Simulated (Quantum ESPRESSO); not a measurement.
# TePb (Fm-3m): converging a phonon run, part 2 of 4

Which settings are enough for the phonons of TePb (Fm-3m)?

Quantum ESPRESSO 7.5; DFT LDA, scalar-relativistic, plane waves, GBRV ultrasoft pseudopotentials.

So far. Step 2 (A first look): A gap of 0.62 eV opens on this mesh, so the crystal is taken as an insulator; the start stands at -1.8 GPa. Step 4 (Ground state): The cell stands at 0.02 GPa, close enough for phonons. The relaxed cell has a = 6.374 Å (conventional setting).

## 5. Linear response at Γ

At q = 0 one unit cell holds all displacements; symmetry groups them into irreducible representations that are solved one by one. The response to a field gives ε∞ and the Born charges, which polar modes need.

Input file ph.in:

```
phonons
&INPUTPH
  prefix = 'x'
  outdir = './tmp'
  fildyn = 'g.dyn'
  tr2_ph = 1.0d-18
  epsil  = .true.
/
0.000000000000 0.000000000000 0.000000000000
```

On the command line:

```console
OMP_NUM_THREADS=1 mpirun -n 2 ph.x -nk 2 -in ph.in > ph.out
```

The log of the run:

```text
[banners, grids, parts of the stress and lines that vanish by symmetry left out]
[banner, memory and clock lines left out]
Program PHONON v.7.5

     ./tmp/x.save/

     IMPORTANT: XC functional enforced from input :
     Exchange-correlation= PZ
                           (   1   1   0   0   0   0   0)
     Any further DFT definition will be discarded
     Please, verify this is what you really want

     G-vector sticks info

     Check: negative core charge=   -0.000002

     negative rho (up, down):  1.605E-02 0.000E+00
     Reading collected, re-writing distributed wavefunctions in ./tmp/

     Number and degeneracy of irreps per q-point
       N         xq(1)         xq(2)         xq(3)   N irreps
       1   0.000000000   0.000000000   0.000000000       2
        3   3

     Calculation of q =    0.0000000   0.0000000   0.0000000

     phonons

     bravais-lattice index     =            0
     lattice parameter (alat)  =       8.5170  a.u.
     unit-cell volume          =     436.8657 (a.u.)^3
     number of atoms/cell      =            2
     number of atomic types    =            2
     kinetic-energy cut-off    =      40.0000  Ry
     charge density cut-off    =     240.0000  Ry
     convergence threshold     =      1.0E-18
     beta                      =       0.7000
     number of iterations used =            4
     Exchange-correlation= PZ
                           (   1   1   0   0   0   0   0)

     celldm(1)=    8.51702  celldm(2)=    0.00000  celldm(3)=    0.00000
     celldm(4)=    0.00000  celldm(5)=    0.00000  celldm(6)=    0.00000

     crystal axes: (cart. coord. in units of alat)
               a(1) = ( -0.7071  0.0000  0.7071 )
               a(2) = (  0.0000  0.7071  0.7071 )
               a(3) = ( -0.7071  0.7071  0.0000 )

     reciprocal axes: (cart. coord. in units 2 pi/alat)
               b(1) = ( -0.7071 -0.7071  0.7071 )
               b(2) = (  0.7071  0.7071  0.7071 )
               b(3) = ( -0.7071  0.7071 -0.7071 )

     Atoms inside the unit cell:

     Cartesian axes

     site n.  atom      mass           positions (alat units)
        1  Te    127.6000   tau(    1) = (   -0.70711    0.70711    0.70711  )
        2  Pb    207.2000   tau(    2) = (    0.00000    0.00000    0.00000  )

     Computing dynamical matrix for
                    q = (   0.0000000   0.0000000   0.0000000 )

     49 Sym.Ops. (with q -> -q+G )

     G cutoff =  440.9880  (  27317 G-vectors)     FFT grid: ( 45, 45, 45)
     G cutoff =  293.9920  (  15009 G-vectors)  smooth grid: ( 36, 36, 36)
     number of k points=    16
                       cart. coord. in units 2pi/alat
        k(    1) = (   0.0000000   0.0000000   0.0000000), wk =   0.0092593
        k(    2) = (  -0.1178511   0.1178511  -0.1178511), wk =   0.0740741
        k(    3) = (  -0.2357023   0.2357023  -0.2357023), wk =   0.0740741
        [... further k-points left out ...]

     PseudoPot. # 1 for Te read from file:
     ./pseudo/Te.upf
     Pseudo is Ultrasoft + core correction, Zval =  6.0
     Using radial grid of  891 points,  5 beta functions with:
                l(1) =   0
                l(2) =   0
                l(3) =   1
                l(4) =   1
                l(5) =   2
     Q(r) pseudized with  6 coefficients,  rinner =    1.800   1.800   1.800
                                                       1.800   1.800

     PseudoPot. # 2 for Pb read from file:
     ./pseudo/Pb.upf
     Pseudo is Ultrasoft + core correction, Zval = 14.0
     Using radial grid of  899 points,  6 beta functions with:
                l(1) =   0
                l(2) =   0
                l(3) =   1
                l(4) =   1
                l(5) =   2
                l(6) =   2
     Q(r) pseudized with  6 coefficients,  rinner =    1.000   1.000   1.000
                                                       1.000   1.000

     Mode symmetry, O_h (m-3m)  point group:

     Electric field:
     Dielectric constant
     Born effective charges as d Force / d E

     Atomic displacements:
     There are    2 irreducible representations

     Representation     1      3 modes -  To be done

     Representation     2      3 modes -  To be done

     Alpha used in Ewald sum =   2.3000

     negative rho (up, down):  1.605E-02 0.000E+00

     Electric Fields Calculation

      iter #   1   av.it.:   7.7
      thresh= 1.000E-02 alpha_mix =  0.700 |ddv_scf|^2 =  3.543E-07

      iter #   2   av.it.:  15.3
      thresh= 5.952E-05 alpha_mix =  0.700 |ddv_scf|^2 =  5.794E-08

      iter #   3   av.it.:  15.2
      thresh= 2.407E-05 alpha_mix =  0.700 |ddv_scf|^2 =  2.911E-09

      iter #   4   av.it.:  15.0
      thresh= 5.395E-06 alpha_mix =  0.700 |ddv_scf|^2 =  7.581E-11

      iter #   5   av.it.:  15.2
      thresh= 8.707E-07 alpha_mix =  0.700 |ddv_scf|^2 =  6.143E-13

      iter #   6   av.it.:  14.8
      thresh= 7.838E-08 alpha_mix =  0.700 |ddv_scf|^2 =  1.438E-15

      iter #   7   av.it.:  15.7
      thresh= 3.792E-09 alpha_mix =  0.700 |ddv_scf|^2 =  5.092E-17

      iter #   8   av.it.:  15.8
      thresh= 7.136E-10 alpha_mix =  0.700 |ddv_scf|^2 =  2.642E-19

     End of electric fields calculation

          Dielectric constant in cartesian axis

          (      39.406279359      -0.000000000      -0.000000000 )
          (      -0.000000000      39.406279359       0.000000000 )
          (      -0.000000000       0.000000000      39.406279359 )

          Effective charges (d Force / dE) in cartesian axis without acoustic sum rule applied (asr)

           atom    1  Te    Mean Z*:       -5.72971
      Ex  (       -5.72971        0.00000        0.00000 )
      Ey  (        0.00000       -5.72971        0.00000 )
      Ez  (        0.00000        0.00000       -5.72971 )
           atom    2  Pb    Mean Z*:        5.66095
      Ex  (        5.66095        0.00000        0.00000 )
      Ey  (        0.00000        5.66095       -0.00000 )
      Ez  (        0.00000       -0.00000        5.66095 )

          Effective charges Sum: Mean:       -0.06876
             -0.06876        0.00000        0.00000
              0.00000       -0.06876        0.00000
              0.00000        0.00000       -0.06876

          Effective charges (d Force / dE) in cartesian axis with asr applied:
           atom    1  Te    Mean Z*:       -5.69533
      E*x (       -5.69533       -0.00000        0.00000 )
      E*y (       -0.00000       -5.69533        0.00000 )
      E*z (        0.00000        0.00000       -5.69533 )
           atom    2  Pb    Mean Z*:        5.69533
      E*x (        5.69533        0.00000       -0.00000 )
      E*y (        0.00000        5.69533       -0.00000 )
      E*z (       -0.00000       -0.00000        5.69533 )

     Representation #   1 modes #   1   2   3

     Self-consistent Calculation

      iter #   1   av.it.:   8.5
      thresh= 1.000E-02 alpha_mix =  0.700 |ddv_scf|^2 =  1.587E-06

      iter #   2   av.it.:  16.4
      thresh= 1.260E-04 alpha_mix =  0.700 |ddv_scf|^2 =  6.198E-07

      iter #   3   av.it.:  15.7
      thresh= 7.873E-05 alpha_mix =  0.700 |ddv_scf|^2 =  3.994E-10

      iter #   4   av.it.:  16.6
      thresh= 1.999E-06 alpha_mix =  0.700 |ddv_scf|^2 =  2.069E-11

      iter #   5   av.it.:  16.7
      thresh= 4.549E-07 alpha_mix =  0.700 |ddv_scf|^2 =  7.842E-13

      iter #   6   av.it.:  16.1
      thresh= 8.856E-08 alpha_mix =  0.700 |ddv_scf|^2 =  1.371E-15

[...]
End of self-consistent calculation

     Convergence has been achieved

     Representation #   2 modes #   4   5   6

     Self-consistent Calculation

[...]
iter #   2   av.it.:  15.3
      thresh= 1.716E-05 alpha_mix =  0.700 |ddv_scf|^2 =  5.050E-09

      iter #   3   av.it.:  15.7
      thresh= 7.106E-06 alpha_mix =  0.700 |ddv_scf|^2 =  2.653E-10

      iter #   4   av.it.:  16.0
      thresh= 1.629E-06 alpha_mix =  0.700 |ddv_scf|^2 =  8.728E-12

      iter #   5   av.it.:  16.1
      thresh= 2.954E-07 alpha_mix =  0.700 |ddv_scf|^2 =  3.891E-14

      iter #   6   av.it.:  15.8
      thresh= 1.973E-08 alpha_mix =  0.700 |ddv_scf|^2 =  6.498E-16

      iter #   7   av.it.:  15.9
      thresh= 2.549E-09 alpha_mix =  0.700 |ddv_scf|^2 =  9.170E-18

      iter #   8   av.it.:  16.4
      thresh= 3.028E-10 alpha_mix =  0.700 |ddv_scf|^2 =  7.586E-20

     End of self-consistent calculation

     Convergence has been achieved

     Number of q in the star =    1
     List of q in the star:
          1   0.000000000   0.000000000   0.000000000

          Dielectric constant in cartesian axis

          (      39.406279359      -0.000000000      -0.000000000 )
          (      -0.000000000      39.406279359       0.000000000 )
          (      -0.000000000       0.000000000      39.406279359 )

          Effective charges (d Force / dE) in cartesian axis without acoustic sum rule applied (asr)

           atom    1  Te    Mean Z*:       -5.72971
      Ex  (       -5.72971        0.00000        0.00000 )
      Ey  (        0.00000       -5.72971        0.00000 )
      Ez  (        0.00000        0.00000       -5.72971 )
           atom    2  Pb    Mean Z*:        5.66095
      Ex  (        5.66095        0.00000        0.00000 )
      Ey  (        0.00000        5.66095       -0.00000 )
      Ez  (        0.00000       -0.00000        5.66095 )

          Effective charges Sum: Mean:       -0.06876
             -0.06876        0.00000        0.00000
              0.00000       -0.06876        0.00000
              0.00000        0.00000       -0.06876

          Effective charges (d Force / dE) in cartesian axis with asr applied:
           atom    1  Te    Mean Z*:       -5.69533
      E*x (       -5.69533       -0.00000        0.00000 )
      E*y (       -0.00000       -5.69533        0.00000 )
      E*z (        0.00000        0.00000       -5.69533 )
           atom    2  Pb    Mean Z*:        5.69533
      E*x (        5.69533        0.00000       -0.00000 )
      E*y (        0.00000        5.69533       -0.00000 )
      E*z (       -0.00000       -0.00000        5.69533 )

     Diagonalizing the dynamical matrix

     q = (    0.000000000   0.000000000   0.000000000 )

 **************************************************************************
     freq (    1) =      -0.142093 [THz] =      -4.739717 [cm-1]
     freq (    2) =      -0.142093 [THz] =      -4.739717 [cm-1]
     freq (    3) =      -0.142093 [THz] =      -4.739717 [cm-1]
     freq (    4) =       0.987901 [THz] =      32.952837 [cm-1]
     freq (    5) =       0.987901 [THz] =      32.952837 [cm-1]
     freq (    6) =       0.987901 [THz] =      32.952837 [cm-1]
 **************************************************************************

     Mode symmetry, O_h (m-3m)  point group:

     freq (   1-   3) =         -4.7  [cm-1]   --> T_1u G_15  G_4- I
     freq (   4-   6) =         33.0  [cm-1]   --> T_1u G_15  G_4- I
```

It took 57 s on 2 MPI ranks of Intel Xeon Platinum 8488C (Sapphire Rapids), shared host; 1.9 min of CPU time.

Numbers from this step:

```
miss of the charge sum rule                                       : 0.06876 e
largest acoustic frequency at the zone centre before the sum rule : -4.74 cm⁻¹
highest optical zone-centre mode (no LO-TO term)                  : 32.95 cm⁻¹
lowest optical zone-centre mode                                   : 32.95 cm⁻¹
mean high-frequency dielectric constant                           : 39.41
largest Born charge in size (third of the trace)                  : 5.730 e
```

Born charge (rows field, columns displacement), before the sum rule (e), principal values of the symmetric part by kind of site:

```csv
atom,atoms with these values,low,middle,high,mean
Te1,1,-5.73,-5.73,-5.73,-5.73
Pb2,1,5.66,5.66,5.66,5.66
```

In full for Te1:

```
-5.73  0.00  0.00
 0.00 -5.73  0.00
 0.00  0.00 -5.73
```

High-frequency dielectric tensor:

```
39.41  0.00  0.00
 0.00 39.41  0.00
 0.00  0.00 39.41
```

The acoustic modes at Γ come out as far as 4.7 cm⁻¹ from zero, where they should vanish, a small numerical error; the Born charges miss their sum rule by 0.069 e, too much: mesh or cutoff is short for the field response.

## 6. Zone-centre analysis

A rigid shift of the crystal must cost nothing, but grids and finite bases break this; the acoustic sum rule is imposed before the matrix is diagonalised again. With Born charges the intensities follow, and the static dielectric tensor.

Input file dynmat.in:

```
&INPUT
  fildyn = 'g.dyn'
  asr    = 'simple'
  fileig = 'dynmat.eig'
  lperm  = .true.
/
```

On the command line:

```console
dynmat.x -in dynmat.in > dynmat.out
```

The log of the run:

```text
[banner, memory and clock lines left out]
Program DYNMAT v.7.5

     Reading Dynamical Matrix from file g.dyn
     ...Force constants read
     ...epsilon and Z* read
     A direction for q was not specified:TO-LO splitting will be absent

     Polarizability (A^3 units)
     multiply by 0.072453 for Clausius-Mossotti correction
       197.853489   -0.000000   -0.000000
        -0.000000  197.853489    0.000000
        -0.000000    0.000000  197.853489

     IR activities are in (D/A)^2/amu units

# mode   [cm-1]    [THz]      IR
    1     -0.00   -0.0000    0.0000
    2      0.00    0.0000    0.0000
    3      0.00    0.0000    0.0000
    4     33.27    0.9975    9.4766
    5     33.27    0.9975    9.4766
    6     33.27    0.9975    9.4766

Electronic dielectric permittivity tensor (relative, adimensional)
        39.406279   -0.000000   -0.000000
        -0.000000   39.406279    0.000000
        -0.000000    0.000000   39.406279

 ... with zone-center polar mode contributions
       321.416846   -0.000000    0.000000
        -0.000000  321.416846   -0.000000
         0.000000   -0.000000  321.416846
```

The job ended after 0.65 s (1 thread).

This step gave:

| Property | Result |
| --- | --- |
| highest optical zone-centre mode (no LO-TO term) | 33.27 cm⁻¹ |
| lowest optical zone-centre mode | 33.27 cm⁻¹ |
| mean static dielectric constant | 321.4 |

Unit eigenvectors of the mass-weighted matrix after the sum rule; no LO-TO term. Modes at Γ, with each element's share of the kinetic energy:

```csv
mode,frequency (cm⁻¹),symmetry,Te %,Pb %
1,0.0,acoustic,38,62
2,0.0,acoustic,38,62
3,0.0,acoustic,38,62
4,33.3,T1u,62,38
5,33.3,T1u,62,38
6,33.3,T1u,62,38
```

Displacements in mode 5 (33.3 cm⁻¹), the largest set to 1:
```
Te1  0.00  0.00  1.00
Pb2  0.00  0.00 -0.62
```

Degenerate modes summed, no LO-TO term. Lines of the infrared spectrum (strongest = 100):

```csv
position (cm⁻¹),lines merged,label,"IR intensity, relative"
33,3,T1u,100
```

Static dielectric tensor (ions relaxed, fixed cell):

```
321.4   0.0   0.0
  0.0 321.4   0.0
  0.0   0.0 321.4
```

The rule also moves an optical mode by 0.3 cm⁻¹.

## 7. Modes along a direction of q (1 0 0)

A longitudinal polar mode sets up a macroscopic field that stiffens it; the term hangs on the direction from which q goes to zero.

Input file dynmat.in:

```
&INPUT
  fildyn = 'g.dyn'
  asr    = 'simple'
  fileig = 'dynmat.eig'
  q(1)   = 1.0
  q(2)   = 0.0
  q(3)   = 0.0
/
```

On the command line:

```console
dynmat.x -in dynmat.in > dynmat.out
```

The log of the run:

```text
[banner, memory and clock lines left out]
Program DYNMAT v.7.5

     Reading Dynamical Matrix from file g.dyn
     ...Force constants read
     ...epsilon and Z* read

     Polarizability (A^3 units)
     multiply by 0.072453 for Clausius-Mossotti correction
       197.853489   -0.000000   -0.000000
        -0.000000  197.853489    0.000000
        -0.000000    0.000000  197.853489

     IR activities are in (D/A)^2/amu units

# mode   [cm-1]    [THz]      IR
    1      0.00    0.0000    0.0000
    2      0.00    0.0000    0.0000
    3      0.00    0.0000    0.0000
    4     33.27    0.9975    9.4766
    5     33.27    0.9975    9.4766
    6     95.03    2.8488    9.4766
```

Elapsed: 0.61 s, on 1 thread.

Read from the output:

- highest mode moved by the LO-TO term: 95.03 cm⁻¹

Zone-centre frequencies as printed; negative means imaginary. Modes:

```csv
mode,frequency (cm⁻¹)
1,0
2,0
3,0
4,33.27
5,33.27
6,95.03
```

The field moves one mode, from 33 to 95 cm⁻¹; the others stay.

## 8. Ground state, k mesh 2×2×2

The response is a sum over the zone, so the k mesh is scanned at a fixed cell.

Input file scf.in:

```
&CONTROL
  calculation = 'scf'
  prefix      = 'x'
  outdir      = './tmp'
  pseudo_dir  = './pseudo'
  tprnfor     = .true.
  tstress     = .true.
/
&SYSTEM
  ibrav       = 0
  nat         = 2
  ntyp        = 2
  ecutwfc     = 40.0
  ecutrho     = 240.0
  occupations = 'fixed'
  nbnd        = 12
/
&ELECTRONS
  conv_thr         = 1.0d-12
  mixing_beta      = 0.7
  electron_maxstep = 100
/
ATOMIC_SPECIES
 Te    127.6000  Te.upf
 Pb    207.2000  Pb.upf
CELL_PARAMETERS angstrom
    -3.186939221    0.000000000    3.186939221
     0.000000000    3.186939221    3.186939221
    -3.186939221    3.186939221    0.000000000
ATOMIC_POSITIONS crystal
 Te     0.500000000   0.500000000   0.500000000
 Pb     0.000000000   0.000000000   0.000000000
K_POINTS automatic
 2 2 2 0 0 0
```

On the command line:

```console
OMP_NUM_THREADS=1 mpirun -n 2 pw.x -nk 2 -in scf.in > scf.out
```

The log of the run:

```text
[banners, grids, parts of the stress and lines that vanish by symmetry left out]
[banner, memory and clock lines left out]
Program PWSCF v.7.5

[...]
kinetic-energy cutoff     =      40.0000  Ry
     charge density cutoff     =     240.0000  Ry
     scf convergence threshold =      1.0E-12
[...]
Exchange-correlation= SLA  PZ   NOGX NOGC
                           (   1   1   0   0   0   0   0)
[...]
48 Sym. Ops., with inversion, found
[...]
number of k points=     3
[...]
c_bands:  2 eigenvalues not converged
     c_bands:  2 eigenvalues not converged
[...]
End of self-consistent calculation
[...]
highest occupied, lowest unoccupied level (ev):     7.9383    8.2944
!    total energy              =    -190.48373217 Ry
[...]
convergence has been achieved in  12 iterations
[...]
atom    1 type  1   force =     0.00000000   -0.00000000   -0.00000000
     atom    2 type  2   force =    -0.00000000    0.00000000    0.00000000
     Total force =     0.000000     Total SCF correction =     0.000000
[...]
total   stress  (Ry/bohr**3)                   (kbar)     P=       85.88
[...]
XML data file, charge density, pseudopotentials, collected wavefunctions
```

Run time: 4 s. Hardware: 2 MPI ranks.

## 9. Zone-centre response, k mesh 2×2×2

It starts from a fresh copy of the ground state of step 8.

Changes to ph.in since step 5:

```diff
@@ -4,3 +4,3 @@
   outdir = './tmp'
-  fildyn = 'g.dyn'
+  fildyn = 's.dyn'
   tr2_ph = 1.0d-18
```

On the command line:

```console
OMP_NUM_THREADS=1 mpirun -n 2 ph.x -nk 2 -in ph.in > ph.out
```

The log of the run:

```text
[banners, grids, parts of the stress and lines that vanish by symmetry left out]
[banner, memory and clock lines left out]
Program PHONON v.7.5

[...]
Exchange-correlation= PZ
                           (   1   1   0   0   0   0   0)
[...]
kinetic-energy cut-off    =      40.0000  Ry
     charge density cut-off    =     240.0000  Ry
     convergence threshold     =      1.0E-18
[...]
Exchange-correlation= PZ
                           (   1   1   0   0   0   0   0)
[...]
q = (   0.0000000   0.0000000   0.0000000 )
     49 Sym.Ops. (with q -> -q+G )
     G cutoff =  440.9880  (  27317 G-vectors)     FFT grid: ( 45, 45, 45)
     G cutoff =  293.9920  (  15009 G-vectors)  smooth grid: ( 36, 36, 36)
     number of k points=     3
[...]
Mode symmetry, O_h (m-3m)  point group:
[...]
Dielectric constant
[...]
End of electric fields calculation
          Dielectric constant in cartesian axis
[...]
Ey  (        0.00000      -37.32287       -0.00000 )
      Ez  (        0.00000       -0.00000      -37.32287 )
           atom    2  Pb    Mean Z*:       11.30115
      Ex  (       11.30115       -0.00000       -0.00000 )
      Ey  (       -0.00000       11.30115        0.00000 )
      Ez  (       -0.00000       -0.00000       11.30115 )
          Effective charges Sum: Mean:      -26.02172
[...]
Effective charges (d Force / dE) in cartesian axis with asr applied:
           atom    1  Te    Mean Z*:      -24.31201
[...]
atom    2  Pb    Mean Z*:       24.31201
[...]
q = (    0.000000000   0.000000000   0.000000000 )
[...]
freq (    1) =      -6.690882 [THz] =    -223.183795 [cm-1]
     freq (    2) =      -6.690882 [THz] =    -223.183795 [cm-1]
     freq (    3) =      -6.690882 [THz] =    -223.183795 [cm-1]
     freq (    4) =      -0.153460 [THz] =      -5.118866 [cm-1]
     freq (    5) =      -0.153460 [THz] =      -5.118866 [cm-1]
     freq (    6) =      -0.153460 [THz] =      -5.118866 [cm-1]
[...]
Mode symmetry, O_h (m-3m)  point group:
     freq (   1-   3) =       -223.2  [cm-1]   --> T_1u G_15  G_4- I
     freq (   4-   6) =         -5.1  [cm-1]   --> T_1u G_15  G_4- I
```

Elapsed: 26 s, on 2 MPI ranks; 51 s of CPU time.

(Continued in part 3 of 4.)

[Host names and launcher messages were left out of these logs when they were recorded.]

[Logs are printed without paths, hosts, clocks, repeated set-up lines and the standing remarks that a program may print on its own settings, such as how far it seeks lower states.]

[Hosts, paths, dates, database ids (printed as entryN), source tags and the programs' standing remarks are cut or masked in the printed files.]
